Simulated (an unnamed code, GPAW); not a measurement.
# BaCa2As2 (model structure): what the settings do to the optical spectrum

How far do the settings move the optical read-outs of BaCa2As2 (model structure)? The cell was made here by substitution or stacking, whether or not such a phase is known. It was built so: All Mg replaced by Ca and P replaced by As in the P-3m1 structure of BaMg2P2. The cell is first relaxed with the unnamed code.

Calculated with GPAW 26.7.0; DFT, PBE, plane-wave PAW (GPAW data sets), scalar-relativistic, RPA, optical limit.

Most raw output is cut from this account.

## Step 1: Starting point

It takes space group P-3m1 (No. 164, trigonal). The conventional cell has a = 4.895 Å, b = 4.895 Å, c = 8.534 Å, α = 90.00°, β = 90.00°, γ = 120.00°. Ba has 6 As at 3.69 Å nearest. As has 4 Ca at 2.93 to 2.95 Å and 3 Ba at 3.69 Å nearest. Nearest to Ca lie 4 As at 2.93 to 2.95 Å. All Mg replaced by Ca and P replaced by As in the P-3m1 structure of BaMg2P2. Farther neighbours are not listed.

## Step 2: Relaxation

Spectra hang on bond lengths, so the cell is first brought to its minimum.

This step: DFT, PBE, plane-wave PAW, default files, scalar-relativistic, relaxation (unnamed code).

The input, input.yaml:

```yaml
crystal:
  lattice:
    - [4.8947606029, 0.0, 0.0]
    - [-2.4473803014, 4.2389870275, 0.0]
    - [0.0, 0.0, 8.53416457]
  atoms:
    - { symbol: Ba, position: [0.0, 0.0, 0.0] }
    - { symbol: As, position: [0.3333333333, 0.6666666667, 0.27875147] }
    - { symbol: As, position: [0.6666666667, 0.3333333333, 0.72124853] }
    - { symbol: Ca, position: [0.3333333333, 0.6666666667, 0.62186273] }
    - { symbol: Ca, position: [0.6666666667, 0.3333333333, 0.37813727] }
kpoints:
  mp_grid: { grid: [5, 5, 3] }
scf:
  occupations: { method: fermi_dirac, width: 0.05 }
hamiltonian:
  xc: pbe
output:
  forces: true
  stress: true
relax:
  f_tol: 0.02
  max_steps: 50
  cell: {}
```

Command:

```
dft run input.yaml --threads 1 --pin off --max-ram 4096MiB --backend cpu --events-out ev --progress --plain --runs-dir out
```

Elapsed: 30 s, on 1 thread of Arm Neoverse V1, shared host; peak memory 0.45 GiB.

The steps of the relaxation:

```csv
step,energy less that of the first step (eV),largest force component (eV/Å),pressure (GPa),volume (Å³)
1,0.0000,0.7345,-1.02,177.07
2,-0.2419,0.1108,-0.91,170.79
3,-0.2598,0.0269,-0.15,166.95
4,-0.2605,0.0133,0.01,166.13
5*,-0.2600,0.0133,0.01,166.13
6,-0.2601,0.0025,0.01,166.18
7*,-0.2601,0.0025,0.01,166.18
```

Relaxation steps marked * repeat the geometry before them on a plane-wave basis chosen anew for their cell, so energy and pressure can jump there.

The run keeps the 12 symmetry operations that it works with, so distortions that break them were not tested.

```csv
"conventional cell, symmetrised",before,after,change
a (Å),4.895,4.890,-0.1 %
b (Å),4.895,4.890,-0.1 %
c (Å),8.534,8.025,-6.0 %
volume (Å³/atom),35.41,33.24,-6.2 %
```

The atoms that moved most (Å, as changes of fractional coordinates times the final cell):

```csv
atom,dx,dy,dz,length
As2,0.000,0.000,-0.185,0.185
As3,0.000,0.000,0.185,0.185
Ca5,0.000,0.000,-0.127,0.127
Ca4,0.000,0.000,0.127,0.127
```

Final coordinates:

```xyz
5
Lattice="4.8898 0.0000 0.0000 -2.4449 4.2347 0.0000 0.0000 0.0000 8.0252" Properties=species:S:1:pos:R:3 pbc="T T T"
Ba    0.0000    0.0000    0.0000
As    0.0000    2.8231    2.0518
As    2.4449    1.4116    5.9734
Ca    0.0000    2.8231    5.1177
Ca    2.4449    1.4116    2.9075
```

The relaxation ends with a largest force component of 0.0025 eV/Å and a pressure of 0.01 GPa.

## Step 3: Ground state

First the ground state: is it a metal or has it a gap?

This step: DFT, PBE, plane-wave PAW (GPAW data sets), scalar-relativistic, ground state (GPAW 26.7.0).

The input, gs.py:

```python
from ase import Atoms
from ase.dft.bandgap import bandgap
from gpaw import GPAW, PW, FermiDirac

atoms = Atoms(['Ba', 'As', 'As', 'Ca', 'Ca'],
              cell=[[4.889808380470, -0.000000000029, 0.000000000000],
                    [-2.444904190210, 4.234698277140, 0.000000000000],
                    [0.000000000000, 0.000000000000, 8.025184386300]],
              scaled_positions=[[1.000000000000, 0.000000000000, 0.000000000000],
                                [0.333333333333, 0.666666666667, 0.255671193100],
                                [0.666666666667, 0.333333333333, 0.744328806900],
                                [0.333333333333, 0.666666666667, 0.637707252500],
                                [0.666666666667, 0.333333333333, 0.362292747500]],
              pbc=[True, True, True])
atoms.calc = GPAW(mode=PW(500), xc='PBE', kpts={'size': (5, 5, 3), 'gamma': True},
                  occupations=FermiDirac(0.05), maxiter=150, txt='gs.txt')
print('energy (eV)', atoms.get_potential_energy())
print('Fermi level (eV)', atoms.calc.get_fermi_level())
print('valence electrons', atoms.calc.get_number_of_electrons())
print('gap (eV)', bandgap(atoms.calc, output=None)[0])
print('direct gap (eV)', bandgap(atoms.calc, direct=True, output=None)[0])
atoms.calc.write('gs.gpw')
```

Command:

```
OMP_NUM_THREADS=1 python gs.py
```

Numbers from this step:

| Item | Value |
| --- | --- |
| energy | -21.17 eV |
| Fermi energy | 4.772 eV |
| gap on the k-mesh | 1.511 eV |
| direct gap on the mesh | 1.627 eV |
| electrons | 40 |

There is a gap, 1.51 eV on this mesh (points off the mesh can give less), so no carriers' term is needed.

## Step 4: Bands for the response

At the fixed density, many empty bands are solved on the mesh of the response, since the spectrum sums over them.

This step: DFT, PBE, plane-wave PAW (GPAW data sets), scalar-relativistic, bands at fixed density (GPAW 26.7.0).

The input, nscf.py:

```python
from ase.dft.bandgap import bandgap
from gpaw import GPAW, FermiDirac

calc = GPAW('gs.gpw').fixed_density(kpts={'size': (8, 8, 4), 'gamma': True}, nbands=79, convergence={'bands': 73},
                                    occupations=FermiDirac(0.001), txt='nscf.txt')
print('gap (eV)', bandgap(calc, output=None)[0])
print('direct gap (eV)', bandgap(calc, direct=True, output=None)[0])
print('top band over the Fermi level (eV)', min(calc.get_eigenvalues(kpt=k)[72] for k in range(len(calc.get_ibz_k_points()))) - calc.get_fermi_level())
calc.write('full.gpw', mode='all')
```

Command:

```
OMP_NUM_THREADS=1 python nscf.py
```

Numbers from this step:

```
gap on the k-mesh      : 1.403 eV
direct gap on the mesh : 1.496 eV
```

## Step 5: Dielectric function, RPA

Transitions between filled and empty bands, summed over the zone, give the optical response, so mesh, band count and broadening shape it.

The induced potential is part of this response.

This step: DFT, PBE, plane-wave PAW (GPAW data sets), scalar-relativistic, RPA, optical limit (GPAW 26.7.0).

The input, df.py:

```python
from gpaw.response.df import DielectricFunction

df = DielectricFunction('full.gpw', frequencies={'type': 'nonlinear', 'domega0': 0.03, 'omega2': 8},
                        ecut=60,
                        eta=0.15,
                        nbands=73,
                        txt='df.txt')
for direction in ['x', 'z']:
    df.get_dielectric_function(xc='RPA', direction=direction, filename=f'df_{direction}.csv')
```

Command:

```
OMP_NUM_THREADS=1 python df.py
```

Read-outs, printed or worked out from the files:

| Quantity | Value |
| --- | --- |
| electronic dielectric constant ε∞, mean over x, y and z (by symmetry where fewer were run) | 6.643 |
| main peak of Im epsilon, first axis | 5.513 eV |
| centre of weight of the strongest loss peak in the window | 11.85 eV |

Values under the direct gap are tails of Lorentzian lines. Table of Im ε by photon energy; read off at these points:

```csv
photon energy (eV),E ∥ x,E ∥ z
0.0,0,0
0.5,0.0850,0.0783
1.0,0.248,0.198
1.5,1.30,0.530
2.0,2.97,2.47
2.5,4.06,5.21
3.0,5.42,9.32
3.5,5.42,7.43
4.0,6.65,7.25
4.5,6.40,6.64
5.0,5.93,5.57
5.5,7.27,4.39
6.0,5.85,4.18
6.5,3.92,3.43
7.0,3.01,2.36
7.5,1.69,1.67
8.0,1.44,1.84
8.5,1.40,1.78
9.0,1.40,1.72
9.5,1.28,1.33
10.0,1.19,1.18
10.5,0.821,0.800
11.0,0.639,0.722
11.5,0.604,0.635
12.0,0.552,0.698
12.5,0.548,0.651
13.0,0.571,0.555
13.5,0.533,0.504
14.0,0.608,0.457
14.5,0.612,0.532
15.0,0.674,0.629
15.5,0.597,0.553
16.0,0.490,0.480
16.5,0.449,0.470
17.0,0.411,0.401
17.5,0.430,0.347
18.0,0.437,0.352
18.5,0.429,0.405
19.0,0.496,0.409
19.5,0.585,0.426
```

The Im ε (E ∥ x) has its highest peak at 5.51 eV. 

## Step 6: ALDA kernel

ALDA on top of RPA lets exchange and correlation respond too.

This step: DFT, PBE, plane-wave PAW (GPAW data sets), scalar-relativistic, linear-response TDDFT with the ALDA kernel, optical limit (GPAW 26.7.0).

df.py: that of step 5 with these lines changed.

```diff
@@ -8,2 +8,2 @@
 for direction in ['x', 'z']:
-    df.get_dielectric_function(xc='RPA', direction=direction, filename=f'df_{direction}.csv')
+    df.get_dielectric_function(xc='ALDA', direction=direction, filename=f'df_{direction}.csv')
```

Command:

```
OMP_NUM_THREADS=1 python df.py
```

Numbers from this step:

```
electronic dielectric constant ε∞, mean over x, y and z (by symmetry where fewer were run) : 7.260
main peak of Im epsilon, first axis                                                        : 5.436 eV
centre of weight of the strongest loss peak in the window                                  : 11.45 eV
```

The runs together, line E ∥ x. Table of Im ε, E ∥ x by photon energy; read off at these points:

```csv
photon energy (eV),base run,ALDA kernel
0.00,0,0
0.50,0.0850,0.0981
1.00,0.248,0.285
1.50,1.30,1.48
2.00,2.97,3.49
2.50,4.06,4.80
3.00,5.42,6.45
3.50,5.42,6.40
4.00,6.65,7.80
4.50,6.40,7.31
5.00,5.93,6.73
5.42,7.18,7.96
5.50,7.27,7.88
6.00,5.85,5.42
6.50,3.92,3.55
7.00,3.01,2.54
7.50,1.69,1.53
8.00,1.44,1.34
8.50,1.40,1.41
9.00,1.40,1.41
9.50,1.28,1.27
10.00,1.19,1.12
10.50,0.821,0.776
11.00,0.639,0.638
11.50,0.604,0.616
12.00,0.552,0.574
12.50,0.548,0.570
13.00,0.571,0.571
13.50,0.533,0.545
14.00,0.608,0.618
14.50,0.612,0.654
15.00,0.674,0.720
15.50,0.597,0.559
16.00,0.490,0.476
16.50,0.449,0.439
17.00,0.411,0.410
17.50,0.430,0.481
18.00,0.437,0.488
18.50,0.429,0.479
19.00,0.496,0.536
19.50,0.585,0.651
```

ε∞ goes from 6.64 to 7.26, the main peak goes from 5.51 to 5.44 eV and the centre of weight of the strongest loss peak goes from 11.9 to 11.5 eV.

The Im ε, E ∥ x (base run) has its highest peak at 5.51 eV. 

## Step 7: Summary of results

```yaml
electronic_dielectric_constant_eps_infinity_mean_over_x_y_and_z_by_symmetry_where_fewer_were_run_rpa: 6.64
main_peak_of_im_epsilon_first_axis: 5.51 eV
centre_of_weight_of_the_strongest_loss_peak_in_the_window_first_axis: 11.9 eV
```

ε∞ moves in “ALDA kernel” (+9 %). On the mesh the gap is 1.40 eV and the least direct gap 1.50 eV, so on this mesh the band edges lie at different points. In the base spectrum excitons and phonon-assisted transitions are missing; PBE gaps are as a rule too small, which pulls the onset down and ε∞ up. Spin-orbit coupling is left out although heavy atoms are present. The sum runs over mesh points, so small or evenly spaced maxima can still be ripples of the mesh. The curves end at 20 eV, about where the summed bands run out. The mesh misses the corner K of the hexagonal zone, so gaps read from it can be too wide where band edges lie there.

[Machine, clock and banner lines and Python warnings are left out of the logs.]

[Logs are printed without paths, hosts, clocks, repeated set-up lines and the standing remarks that a program may print on its own settings, such as how far it seeks lower states.]

[Hosts, paths, dates, database ids (printed as entryN), source tags and the programs' standing remarks are cut or masked in the printed files.]
